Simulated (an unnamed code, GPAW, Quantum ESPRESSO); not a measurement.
# Monolayer T-TiS2: surface electronic structure, part 3 of 8

Aim: the bands that angle-resolved photoemission would see on monolayer T-TiS2, and the vacuum level.

unnamed code, Quantum ESPRESSO 7.5 and GPAW 26.7.0; DFT, LDA, plane-wave PAW, default files, scalar-relativistic (the session's first sound run).

So far, work function, upper face (eV): step 3 (relaxation) 5.96.

### 4. Bands by layer (continued)

The DOS has structure finer than the step of the table below, so its rows give means over 1 eV, whole bins alone (the curve runs from -15.6 to 6.08 eV). Peaks (eV: height): total -11.9: 4.68, -4.2: 4.90, -2.7: 4.84, 1.9: 5.02; S 3p -4.2: 3.77, -2.7: 3.11, -1.5: 2.31, -1.1: 2.43; Ti 3d 0.9: 1.96, 1.9: 4.09, 3.4: 1.95, 3.9: 1.72; S 3s -11.9: 4.04; Ti 4s -13.5: 0.236, -13.1: 0.247, -12.7: 0.230, -12.3: 0.184.

* holds the states left over by the projection beside any projected weight of its own. The DOS by E, zero at the Fermi level; means over each step; values in states/eV/cell:

```tsv
E (eV)	total	S 3p	Ti 3d	S 3s	Ti 4s	Ti 4p*
-15	0	0	0	0	0	0
-14	0.155	0.00243	6.0e-5	0.0863	0.0657	3.5e-4
-13	0.743	0.0219	0.00893	0.508	0.197	0.00594
-12	3.09	0.0518	0.255	2.66	0.0897	0.0267
-11	0.0120	1.8e-4	6.8e-4	0.0109	3.7e-5	1.6e-4
-10	0	0	0	0	0	0
-9	0	0	0	0	0	0
-8	0	0	0	0	0	0
-7	0	0	0	0	0	0
-6	0.0629	0.0414	0.0124	6.6e-4	0.00779	6.3e-4
-5	1.25	0.849	0.253	0.0350	0.0985	0.0186
-4	2.73	2.01	0.507	0.0774	0.0771	0.0572
-3	3.36	2.21	1.00	0.0680	0.0263	0.0534
-2	2.62	1.99	0.493	0.0700	0.0205	0.0495
-1	1.78	1.49	0.237	0.0198	0.00394	0.0333
0	0.731	0.240	0.456	0.0107	0.00432	0.0201
1	1.81	0.415	1.33	0.00968	0.00751	0.0457
2	3.60	0.645	2.87	0.00566	0.0359	0.0433
3	1.24	0.378	0.721	0.0457	0.00296	0.0895
4	2.52	0.927	1.35	0.101	0.00820	0.134
5	0.336	0.0876	0.157	0.0227	0.0119	0.0572
```

Sums over each group's atoms; a table of it gives point samples, which can step over narrow peaks. DOS of the group against E, zero at the Fermi level; values in states/eV:

```tsv
E (eV)	layer 1: S 3p	layer 3: S 3p	layer 2: Ti 3d	layer 1: S 3s	layer 3: S 3s	layer 2: Ti 4s
-15	0	0	0	0	0	0
-14	1.5e-4	1.5e-4	0	0.00713	0.00713	0.0118
-13	0.00921	0.00921	0.00380	0.190	0.190	0.178
-12	0.0333	0.0333	0.457	1.94	1.94	0.100
-11	0	0	0	0	0	0
-10	0	0	0	0	0	0
-9	0	0	0	0	0	0
-8	0	0	0	0	0	0
-7	0	0	0	0	0	0
-6	7.0e-5	7.0e-5	4.2e-5	0	0	2.8e-5
-5	0.402	0.402	0.241	0.0171	0.0171	0.105
-4	0.774	0.774	0.406	0.0386	0.0386	0.0700
-3	1.16	1.16	0.944	0.0449	0.0449	0.0265
-2	0.854	0.854	0.252	0.0257	0.0257	0.00846
-1	0.993	0.993	0.192	0.00649	0.00649	0.00193
0	0.0930	0.0930	0.398	0.00562	0.00562	0.00415
1	0.201	0.201	1.42	0.00421	0.00421	0.00473
2	0.338	0.338	3.62	0.00385	0.00385	0.0344
3	0.0964	0.0964	0.368	0.00815	0.00815	8.5e-4
4	0.543	0.543	1.38	0.0348	0.0348	0.00174
5	0.00189	0.00189	0.00663	4.3e-4	4.3e-4	5.8e-4
6	0.00323	0.00323	0.0107	0.00592	0.00592	0.0257
```

This run's widths, added to any smearing of the DOS itself: Gaussian 0.15 eV, Lorentzian 0.2 eV plus 0.05 an eV of depth. The intensity by binding energy, zero at the Fermi level; values in % of the maximum within 13 eV:

```tsv
binding energy (eV)	21.2 eV	60 eV	150 eV	1486.7 eV	5950 eV
-1	1.50	1.32	1.49	0.701	0.316
0	9.40	10.7	9.84	3.03	0.988
1	51.6	33.8	45.3	20.2	5.48
2	60.1	46.5	55.8	24.3	8.20
3	82.1	77.8	80.9	30.0	10.1
4	60.1	49.5	57.2	25.3	9.82
5	30.4	25.8	29.3	13.3	5.77
6	4.89	4.39	4.96	2.63	1.43
7	1.62	1.73	1.97	1.55	1.14
8	0.882	1.30	1.49	1.73	1.51
9	0.566	1.44	1.68	2.63	2.49
10	0.398	2.44	2.85	5.38	5.29
11	-	8.02	9.41	19.3	19.2
12	-	41.1	47.9	99.4	99.4
13	-	13.8	16.9	37.2	37.6
14	-	4.09	5.06	11.2	11.4
15	-	1.43	1.73	3.59	3.61
```

Maxima picked by a test of local sharpness, so broad peaks and shoulders can be missing; peaks within 0.45 eV of a curve's cut are left out. Valence peaks, by row:

```tsv
photon energy (eV)	binding energy (eV)	height (% of the maximum within 13 eV)	main shell	its share (%)
21.2	4.25	73.39	S 3p	77.36
21.2	2.65	100	S 3p	63.9
21.2	1.6	63.74	S 3p	82.42
60	12	41.33	S 3s	72.18
60	4.25	58.46	Ti 3d	55.43
60	2.65	100	Ti 3d	71.07
60	1.6	45.64	S 3p	49.48
60	0.1	12.86	Ti 3d	76.76
150	12.05	48.18	S 3s	82.58
150	4.25	68.81	S 3p	65.41
150	2.65	100	S 3p	50.66
150	1.6	57.77	S 3p	72.09
1487	12.05	100	S 3s	97.84
1487	4.25	30.29	S 3p	75.94
1487	2.7	34.63	S 3p	75.1
1487	1.6	26.06	S 3p	81.66
5950	12.05	100	S 3s	98.41
5950	4.25	11.08	S 3p	46.5
5950	2.7	11.04	S 3p	52.75
```

From the Fermi level. Table of planar mean, electrostatic potential by z:

z (Å), planar mean, electrostatic potential (eV) and a bar from the least value:
```
      0.0        6.0 ##############################
      0.5        6.0 ##############################
      1.0        6.0 ##############################
      1.5        6.0 ##############################
      2.0        6.0 ##############################
      2.5        6.0 ##############################
      3.0        6.0 ##############################
      3.5        6.0 ##############################
      4.0        6.0 ##############################
      4.5        6.0 ##############################
      5.0        5.9 ##############################
      5.5        5.9 ##############################
      6.0        5.5 #############################
      6.5        3.7 ##########################
      7.0       -3.3 ############
      7.5       -7.1 #####
      8.0       -6.7 ######
      8.5       -8.2 ###
      9.0       -9.9 
      9.5       -6.8 ######
     10.0       -7.2 #####
     10.5       -6.4 #######
     11.0        0.0 ###################
     11.5        4.7 ############################
     12.0        5.7 ##############################
     12.5        5.9 ##############################
     13.0        5.9 ##############################
     13.5        6.0 ##############################
     14.0        6.0 ##############################
     14.5        6.0 ##############################
     15.0        6.0 ##############################
     15.5        6.0 ##############################
     16.0        6.0 ##############################
     16.5        6.0 ##############################
     17.0        6.0 ##############################
     17.5        6.0 ##############################
```

The intensity has structure finer than the step of the table below, so its rows give means over 1 eV, whole bins alone (the curve runs from -15.6 to 1.38 eV). Peaks (eV: height): S K-beta -2.6: 99.8; S K-beta, E along x -4.2: 86.7, -2.6: 101; S K-beta, E along y -4.2: 86.7, -2.6: 101; S K-beta, E along z -1.8: 108; S L2,3 -12.0: 100.0.

Shapes are the site's partial DOS without matrix elements, which overweights lines from ligand s bands. Intensity against emission energy less the core level's binding energy, zero at the Fermi level; means over each step; values in % of the unpolarised maximum:

```tsv
emission energy less the core level's binding energy (eV)	S K-beta	S K-beta, E along x	S K-beta, E along y	S K-beta, E along z	S L2,3	Ti L-alpha
-15	0.478	0.470	0.470	0.492	2.77	0.480
-14	0.772	0.742	0.742	0.832	9.68	1.03
-13	1.46	1.45	1.45	1.49	35.9	4.22
-12	1.92	1.89	1.89	1.99	83.8	12.6
-11	1.30	1.27	1.27	1.36	20.2	3.83
-10	1.27	1.29	1.29	1.23	4.27	1.15
-9	1.67	1.72	1.72	1.55	1.88	0.819
-8	2.52	2.65	2.65	2.25	1.08	0.921
-7	4.58	4.98	4.98	3.79	0.728	1.48
-6	12.9	15.1	15.1	8.67	0.678	4.97
-5	45.5	51.6	51.6	33.5	2.12	23.9
-4	76.8	77.8	77.8	74.9	3.82	43.0
-3	90.1	85.1	85.1	100	3.72	76.0
-2	89.2	82.4	82.4	103	3.58	49.0
-1	63.9	57.6	57.6	76.6	1.31	22.8
0	16.8	16.7	16.7	16.5	0.315	9.51
```

The spectra weight each projected shell by its atomic cross section (Dirac–Hartree–Slater) and angular factor, for linear light with the analyser at 30° from the polarisation. Broadening, on top of any smearing of the DOS itself: a Gaussian of 0.15 eV and a Lorentzian of 0.2 eV plus 0.05 times the binding energy (full widths), Fermi edge at 300 K. Each atom is damped by exp[−depth/(λ cos θ)], θ = 45° from the normal, λ from the universal curve. Curves are cut 10 eV under the photon energy, above any shell that the free atom's threshold puts out of reach, or at the lower edge of the window: 10.8 eV at 21.2 eV, 15.7 eV at 60 eV, 15.7 eV at 150 eV, 15.7 eV at 1486.7 eV and 15.7 eV at 5950 eV. A star in tables and legends marks shells that hold the states left over by the projection (1.0 % of the filled ones), a stand-in for orbitals that the files don't project on. Dipole terms alone, which is rough above 3 keV; no background, satellites or final-state effects.

How the area divides among the shells (%):

```tsv
shell	21.2 eV	60 eV	150 eV	1486.7 eV	5950 eV
S 3s	0.0	17.5	20.5	63.4	86.0
S 3p	73.9	29.7	48.1	30.9	9.3
Ti 4s	0.2	0.6	0.6	2.4	4.2
Ti 3d	25.9	52.2	30.6	3.1	0.3
```

Regions along c: top from 10.0 to 14.3 Å, middle from 8.3 to 9.5 Å.

States with weight above 0.08 nearest the zero at K of the zone, within the window kept, -5.6 to 1.3 eV (levels that the program groups as degenerate share a row):

```tsv
E (eV)	weight, total	weight, top	weight, middle
-4.39	2.00	0.54	0.43
-4.19	1.00	0.33	0.10
-2.77	1.00	0.39	0.05
-2.43	2.00	0.53	0.63
```

States with weight above 0.08 nearest the zero at Γ of the zone, within the window kept, -5.6 to 1.3 eV (levels that the program groups as degenerate share a row):

```tsv
E (eV)	weight, total	weight, top	weight, middle
-4.89	1.00	0.25	0.38
-2.59	2.00	0.33	0.90
-1.58	1.00	0.30	0.14
0.43	2.00	0.75	0.09
0.64	2.00	0.09	1.44
1.11	1.00	0.16	0.44
```

States with weight above 0.08 nearest the zero at M of the zone, within the window kept, -5.6 to 1.3 eV (levels that the program groups as degenerate share a row):

```tsv
E (eV)	weight, total	weight, top	weight, middle
-5.55	1.00	0.29	0.19
-4.28	1.00	0.35	0.12
-3.01	1.00	0.24	0.36
-2.67	1.00	0.23	0.28
-1.93	1.00	0.31	0.21
-1.09	1.00	0.34	0.10
0.01	1.00	0.15	0.48
```

The largest force component on a free atom is 0.087 eV/Å. The relaxation held a dispersion term that this run leaves out, so the two needn't agree; the term doesn't enter the levels. At the Fermi level the DOS is 0.65 states/eV a cell, and on the broadened curves Ti 3d holds 64 % of the total there.

Cost of the run (unnamed code, SCF, states at listed k-points, fields at the nuclei and DOS, LDA, TiS2, 3 atoms, k-mesh 12×12×1, cutoff 420 eV): 2.4 s of wall time on 4 threads of Intel Xeon Platinum 8488C (Sapphire Rapids), shared host.

(Part 3 of 8 ends here.)

[Logs are printed without paths, hosts, clocks, repeated set-up lines and the standing remarks that a program may print on its own settings, such as how far it seeks lower states.]

[Hosts, paths, dates, database ids (printed as entryN), source tags and the programs' standing remarks are cut or masked in the printed files.]

[Maps of the electrostatic potential energy from the unnamed code leave out the sawtooth potential of an applied field or a dipole correction, so their vacuum need not be flat; work functions include it.]
